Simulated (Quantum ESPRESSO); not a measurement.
**Magnetic state of LiCuO2 from several starts**

A self-consistent run ends on one state, which hangs on the start. Several orders of LiCuO2 are started in Quantum ESPRESSO and their energies compared.

Program: Quantum ESPRESSO 7.5. Level of theory: PBE; plane waves with GBRV 1.5 PBE potentials, no spin-orbit coupling. Results are calculated unless marked as measured.

### Step 1. The starting structure

Symmetry: P3m1, No. 156, trigonal system. The conventional cell has a = 2.968 Å, b = 2.968 Å, c = 5.090 Å, α = 90.00°, β = 90.00°, γ = 120.00°. Li has 4 O at 1.89 to 2.00 Å nearest. Nearest to Cu lie 6 O at 1.99 to 2.07 Å. Nearest to O lie 3 Li at 2.00 Å and 3 Cu at 2.07 Å. O has 1 Li at 1.89 Å and 3 Cu at 1.99 Å nearest. Farther neighbours and most contacts between anions are not listed.

The cell comes from Materials Project 2023-11-01, a database of computed structures, and need not be the stable phase.

### Step 2. Run 1, typed as ferro +

The signs are those of the starting moments on the seeded atoms, the atoms that are given a moment.

pw.in

```
&CONTROL
  calculation = 'scf'
  prefix = 'pwscf'
  outdir = './tmp'
  pseudo_dir = './pseudo'
  disk_io = 'nowf'
  tprnfor = .true.
  tstress = .true.
/
&SYSTEM
  ibrav = 0
  nat = 4
  ntyp = 3
  ecutwfc = 40
  ecutrho = 280
  nbnd = 26
  occupations = 'smearing'
  smearing = 'fd'
  degauss = 0.00734986
  nspin = 2
  starting_magnetization(1) = 0
  starting_magnetization(2) = 0.0526
  starting_magnetization(3) = 0
/
&ELECTRONS
  conv_thr = 8d-09
  electron_maxstep = 150
  mixing_beta = 0.3
/
ATOMIC_SPECIES
Li      6.9400 li_pbe_v1.4.uspp.F.UPF
Cu     63.5460 cu_pbe_v1.2.uspp.F.UPF
O      15.9990 o_pbe_v1.2.uspp.F.UPF
CELL_PARAMETERS bohr
   5.6095793695    0.0000000000    0.0000000000
  -2.8047896849    4.8580382385    0.0000000000
   0.0000000000    0.0000000000    9.6195563511
ATOMIC_POSITIONS crystal
Li      0.0000000000    0.0000000000    0.5964750000
Cu      0.3333333300    0.6666666700    0.0274570000
O       0.6666666700    0.3333333300    0.7997630000
O       0.0000000000    0.0000000000    0.2253050000
K_POINTS automatic
8 8 4 0 0 0
```

Started as:

```console
> OMP_NUM_THREADS=1 mpirun -n 2 pw.x -nk 2 -in pw.in > pw.out
```

Log:

```text
Program PWSCF v.7.5 starts

     Message from routine setup:
     using ibrav=0 with symmetry is DISCOURAGED, use correct ibrav instead

     K-points division:     npool     =       2
     Subspace diagonalization in iterative solution of the eigenvalue problem:

     G-vector sticks info
     --------------------
     sticks:   dense  smooth     PW     G-vecs:    dense   smooth      PW
     Sum         595     349    109                20745     9027    1581

     Using Slab Decomposition

     bravais-lattice index     =            0
     lattice parameter (alat)  =       5.6096  a.u.
     unit-cell volume          =     262.1478 (a.u.)^3
     number of atoms/cell      =            4
     number of atomic types    =            3
     number of electrons       =        34.00
     number of Kohn-Sham states=           26
     kinetic-energy cutoff     =      40.0000  Ry
     charge density cutoff     =     280.0000  Ry
     scf convergence threshold =      8.0E-09
     mixing beta               =       0.3000
     number of iterations used =            8  plain     mixing
     Exchange-correlation= SLA  PW   PBE  PBE
                           (   1   4   3   4   0   0   0)

     celldm(1)=   5.609579  celldm(2)=   0.000000  celldm(3)=   0.000000
     celldm(4)=   0.000000  celldm(5)=   0.000000  celldm(6)=   0.000000

     crystal axes: (cart. coord. in units of alat)
               a(1) = (   1.000000   0.000000   0.000000 )
               a(2) = (  -0.500000   0.866025   0.000000 )
               a(3) = (   0.000000   0.000000   1.714845 )

     reciprocal axes: (cart. coord. in units 2 pi/alat)
               b(1) = (  1.000000  0.577350 -0.000000 )
               b(2) = (  0.000000  1.154701  0.000000 )
               b(3) = (  0.000000 -0.000000  0.583143 )

     PseudoPot. # 1 for Li read from file:
     li_pbe_v1.4.uspp.F.UPF
     Pseudo is Ultrasoft, Zval =  3.0
     Generated by new atomic code, or converted to UPF format
     Using radial grid of  751 points,  5 beta functions with:
                l(1) =   0
                l(2) =   0
                l(3) =   0
                l(4) =   1
                l(5) =   1
     Q(r) pseudized with 10 coefficients,  rinner =    1.150   1.150   1.150

     PseudoPot. # 2 for Cu read from file:
     cu_pbe_v1.2.uspp.F.UPF
     Pseudo is Ultrasoft + core correction, Zval = 19.0
     Generated by new atomic code, or converted to UPF format
     Using radial grid of  867 points,  6 beta functions with:
                l(1) =   0
                l(2) =   0
                l(3) =   1
                l(4) =   1
                l(5) =   2
                l(6) =   2
     Q(r) pseudized with  8 coefficients,  rinner =    1.150   1.150   1.150
                                                       1.150   1.150

     PseudoPot. # 3 for O  read from file:
     o_pbe_v1.2.uspp.F.UPF
     Pseudo is Ultrasoft + core correction, Zval =  6.0
     Generated by new atomic code, or converted to UPF format
     Using radial grid of  737 points,  5 beta functions with:
                l(1) =   0
                l(2) =   0
                l(3) =   1
                l(4) =   1
                l(5) =   2
     Q(r) pseudized with  8 coefficients,  rinner =    0.900   0.900   0.900
                                                       0.900   0.900

     atomic species   valence    mass     pseudopotential
     Li                3.00     6.94000     Li( 1.00)
     Cu               19.00    63.54600     Cu( 1.00)
     O                 6.00    15.99900     O ( 1.00)

     Starting magnetic structure
     atomic species   magnetization
     Li              0.000
     Cu              0.053
     O               0.000

      6 Sym. Ops. (no inversion) found

   Cartesian axes

     site n.     atom                  positions (alat units)
         1        Li     tau(   1) = (   0.0000000   0.0000000   1.0228619  )
         2        Cu     tau(   2) = (  -0.0000000   0.5773503   0.0470845  )
         3        O      tau(   3) = (   0.5000000   0.2886751   1.3714692  )
         4        O      tau(   4) = (   0.0000000   0.0000000   0.3863630  )

     number of k points=    35  Fermi-Dirac smearing, width (Ry)=  0.0073
                       cart. coord. in units 2pi/alat
        k(    1) = (   0.0000000   0.0000000   0.0000000), wk =   0.0039062
        k(    2) = (   0.0000000   0.0000000   0.1457858), wk =   0.0078125
        k(    3) = (   0.0000000   0.0000000  -0.2915716), wk =   0.0039062
        k(    4) = (   0.0000000   0.1443376   0.0000000), wk =   0.0234375
        k(    5) = (   0.0000000   0.1443376   0.1457858), wk =   0.0234375
        [... 30 further k-points ...]

     Dense  grid:    20745 G-vectors     FFT dimensions: (  30,  30,  54)

     Smooth grid:     9027 G-vectors     FFT dimensions: (  24,  24,  40)

     Check: negative core charge=   -0.000003
     Generating pointlists ...
     new r_m :   0.2626 (alat units)  1.4728 (a.u.) for type    1
     new r_m :   0.2762 (alat units)  1.5496 (a.u.) for type    2
     new r_m :   0.2626 (alat units)  1.4728 (a.u.) for type    3

     Initial potential from superposition of free atoms

     starting charge      32.5493, renormalised to      34.0000
     Starting wfcs are   26 randomized atomic wfcs

     Self-consistent Calculation

     iteration #  1     ecut=    40.00 Ry     beta= 0.30
     Davidson diagonalization with overlap
     ethr =  1.00E-02,  avg # of iterations =  4.3

     total energy              =    -479.94995633 Ry
     estimated scf accuracy    <       8.03284486 Ry

     total magnetization       =     1.58 Bohr mag/cell
     absolute magnetization    =     1.63 Bohr mag/cell

     iteration #  2     ecut=    40.00 Ry     beta= 0.30
     Davidson diagonalization with overlap
     ethr =  1.00E-02,  avg # of iterations =  2.8

     total energy              =    -482.59167510 Ry
     estimated scf accuracy    <       4.74520324 Ry

     total magnetization       =     0.22 Bohr mag/cell
     absolute magnetization    =     0.25 Bohr mag/cell

     iteration #  3     ecut=    40.00 Ry     beta= 0.30
     Davidson diagonalization with overlap
     ethr =  1.00E-02,  avg # of iterations =  1.1

     total energy              =    -482.80161849 Ry
     estimated scf accuracy    <       0.56169678 Ry

     total magnetization       =     0.66 Bohr mag/cell
     absolute magnetization    =     0.67 Bohr mag/cell

     [... further iterations left out ...]

     iteration # 13     ecut=    40.00 Ry     beta= 0.30
     Davidson diagonalization with overlap
     ethr =  4.45E-08,  avg # of iterations =  2.1

     total energy              =    -482.85194094 Ry
     estimated scf accuracy    <       0.00000441 Ry

     total magnetization       =     1.89 Bohr mag/cell
     absolute magnetization    =     1.99 Bohr mag/cell

     iteration # 14     ecut=    40.00 Ry     beta= 0.30
     Davidson diagonalization with overlap
     ethr =  1.30E-08,  avg # of iterations =  1.7

     total energy              =    -482.85194524 Ry
     estimated scf accuracy    <       0.00000158 Ry

     total magnetization       =     1.88 Bohr mag/cell
     absolute magnetization    =     1.98 Bohr mag/cell

     iteration # 15     ecut=    40.00 Ry     beta= 0.30
     Davidson diagonalization with overlap
     ethr =  4.66E-09,  avg # of iterations =  1.9

     total energy              =    -482.85194620 Ry
     estimated scf accuracy    <       0.00000013 Ry

     total magnetization       =     1.89 Bohr mag/cell
     absolute magnetization    =     1.98 Bohr mag/cell

     iteration # 16     ecut=    40.00 Ry     beta= 0.30
     Davidson diagonalization with overlap
     ethr =  3.75E-10,  avg # of iterations =  2.0

     Magnetic moment per site  (integrated on atomic sphere of radius R)
     atom   1 (R=0.263)  charge=  2.1186  magn=  0.0093
     atom   2 (R=0.276)  charge= 16.4214  magn=  0.8858
     atom   3 (R=0.263)  charge=  5.1694  magn=  0.3743
     atom   4 (R=0.263)  charge=  5.1394  magn=  0.5221

     End of self-consistent calculation

     [... lines left out ...]
     the Fermi energy is     7.3400 ev

!    total energy              =    -482.85194625 Ry
     estimated scf accuracy    <          7.7E-09 Ry
     smearing contrib. (-TS)   =      -0.00248524 Ry
     internal energy E=F+TS    =    -482.84946100 Ry

     The total energy is F=E-TS. E is the sum of the following terms:
     one-electron contribution =    -433.00106934 Ry
     hartree contribution      =     230.16187787 Ry
     xc contribution           =     -56.73577284 Ry
     ewald contribution        =    -223.27449669 Ry

     total magnetization       =     1.89 Bohr mag/cell
     absolute magnetization    =     1.98 Bohr mag/cell

     convergence has been achieved in  16 iterations

     Forces acting on atoms (cartesian axes, Ry/au):

     atom    1 type  1   force =     0.00000000   -0.00000000    0.00022040
     atom    2 type  2   force =     0.00000000   -0.00000000    0.00203678
     atom    3 type  3   force =     0.00000000    0.00000000   -0.00374384
     atom    4 type  3   force =     0.00000000    0.00000000    0.00148667

     Total force =     0.004519     Total SCF correction =     0.000445

     Computing stress (Cartesian axis) and pressure

          total   stress  (Ry/bohr**3)                   (kbar)     P=        5.72
   0.00006287   0.00000000   0.00000000            9.25        0.00        0.00
   0.00000000   0.00006287  -0.00000000            0.00        9.25       -0.00
   0.00000000   0.00000000  -0.00000904            0.00        0.00       -1.33

=------------------------------------------------------------------------------=
   JOB DONE.
=------------------------------------------------------------------------------=
```

Wall time 22 s (2 MPI ranks of Arm Neoverse V2, shared host); peak memory 0.22 GiB; 44 s of CPU time.

Spin moment in the atom's sphere by atom:

| atom | spin moment in the atom's sphere (μB) |
| --- | --- |
| Li1 | 0.009 |
| Cu2 | 0.886 |
| O3 | 0.374 |
| O4 | 0.522 |

Read from the output:

```
smearing term TS       : 0.03381 eV
pressure               : 0.5722 GPa
magnetization          : 1.888 μB
absolute magnetization : 1.981 μB
final state            : ferromagnetic
```

Spin density in the ac plane at fractional y = 0.000, with atoms of Li and O within 0.2 Å of it.

Values in e/Å³, 24 rows by 15 columns, each cell a mean:
```
0.0 0.0 0.0 0.0 0.0 0.0 0.0 0.0 0.0 0.0 0.0 0.0 0.0 0.0 0.0
0.0 0.0 0.0 0.0 0.0 0.0 0.0 0.0 0.0 0.0 0.0 0.0 0.0 0.0 0.0
0.0 0.0 0.0 0.0 0.0 0.0 0.0 0.0 0.0 0.0 0.0 0.0 0.0 0.0 0.0
0.0 0.0 0.0 0.0 0.0 0.0 0.0 0.0 0.0 0.0 0.0 0.0 0.0 0.0 0.0
0.0 0.0 0.0 0.0 0.0 0.0 0.0 0.0 0.0 0.0 0.0 0.0 0.0 0.0 0.0
0.0 0.0 0.0 0.0 0.0 0.0 0.0 0.0 0.0 0.0 0.0 0.0 0.0 0.0 0.0
0.0 0.0 0.0 0.0 0.0 0.0 0.0 0.0 0.0 0.0 0.0 0.0 0.0 0.0 0.0
0.0 0.0 0.0 0.0 0.0 0.0 0.0 0.0 0.0 0.0 0.0 0.0 0.0 0.0 0.0
0.0 0.0 0.0 0.0 0.0 0.0 0.0 0.0 0.0 0.0 0.0 0.0 0.0 0.0 0.0
0.0 0.0 0.0 0.0 0.0 0.0 0.0 0.0 0.0 0.0 0.0 0.0 0.0 0.0 0.0
0.0 0.0 0.0 0.0 0.0 0.0 0.0 0.0 0.0 0.0 0.0 0.0 0.0 0.0 0.0
0.0 0.0 0.0 0.0 0.0 0.0 0.0 0.0 0.0 0.0 0.0 0.0 0.0 0.0 0.0
0.0 0.0 0.0 0.0 0.0 0.0 0.0 0.0 0.0 0.0 0.0 0.0 0.0 0.0 0.0
0.0 0.0 0.0 0.0 0.0 0.0 0.0 0.0 0.0 0.0 0.0 0.0 0.0 0.0 0.0
0.0 0.0 0.0 0.0 0.0 0.0 0.0 0.0 0.0 0.0 0.0 0.0 0.0 0.0 0.0
0.1 0.1 0.1 0.0 0.0 0.0 0.0 0.0 0.0 0.0 0.0 0.0 0.0 0.1 0.1
0.4 0.3 0.2 0.1 0.0 0.0 0.0 0.0 0.0 0.0 0.0 0.0 0.1 0.2 0.3
0.9 0.8 0.4 0.2 0.1 0.0 0.0 0.0 0.0 0.0 0.0 0.1 0.2 0.4 0.8
1.1 1.0 0.5 0.2 0.1 0.0 0.0 0.0 0.0 0.0 0.0 0.1 0.2 0.5 1.0
0.8 0.7 0.4 0.1 0.0 0.0 0.0 0.0 0.0 0.0 0.0 0.0 0.1 0.4 0.7
0.4 0.3 0.2 0.1 0.0 0.0 0.0 0.0 0.0 0.0 0.0 0.0 0.1 0.2 0.3
0.1 0.1 0.1 0.0 0.0 0.0 0.0 0.0 0.0 0.0 0.0 0.0 0.0 0.1 0.1
0.0 0.0 0.0 0.0 0.0 0.0 0.0 0.0 0.0 0.0 0.0 0.0 0.0 0.0 0.0
0.0 0.0 0.0 0.0 0.0 0.0 0.0 0.0 0.0 0.0 0.0 0.0 0.0 0.0 0.0
```
Columns run along a (3.0 Å), rows up along c (5.1 Å). Atoms in or near the plane, at fractional coordinates: Li at (0.00, 0.60), O at (0.00, 0.23).

Valence density in the ac plane at fractional y = 0.000, with atoms of Li and O within 0.2 Å of it. It is the smooth field of the valence electrons, not physical close to the nuclei.

Ten steps, logarithmic in the rise over the least value, from '0' (0 e/Å³) to '9' (19 e/Å³):
```
000111222211100
000111222211100
000112222221100
000112222221100
000112233221100
000012222221000
000011222211000
211011122111011
542101111110124
974100000000147
985100000000158
873100000000137
542000000000024
211000000000011
111000000000011
221100000000112
333210000001233
554321000012345
765421000012456
776431100113467
776532100123567
776432111123467
665422111122456
544322222222344
332222222222223
221112222221112
111112222221111
```
Columns run along a (3.0 Å), rows up along c (5.1 Å). Atoms in or near the plane, at fractional coordinates: Li at (0.00, 0.60), O at (0.00, 0.23).

[end of part 1 of 3]

[Logs and program files are shortened in this print: banners, set-up blocks, solver, clock and traceback lines can be left out without a mark of their own.]

[Logs are printed without paths, hosts, clocks, repeated set-up lines and the standing remarks that a program may print on its own settings, such as how far it seeks lower states.]

[Hosts, paths, dates, database ids (printed as entryN), source tags and the programs' standing remarks are cut or masked in the printed files.]

[Where a cell is said to come from a database of computed structures, the database is the Materials Project.]
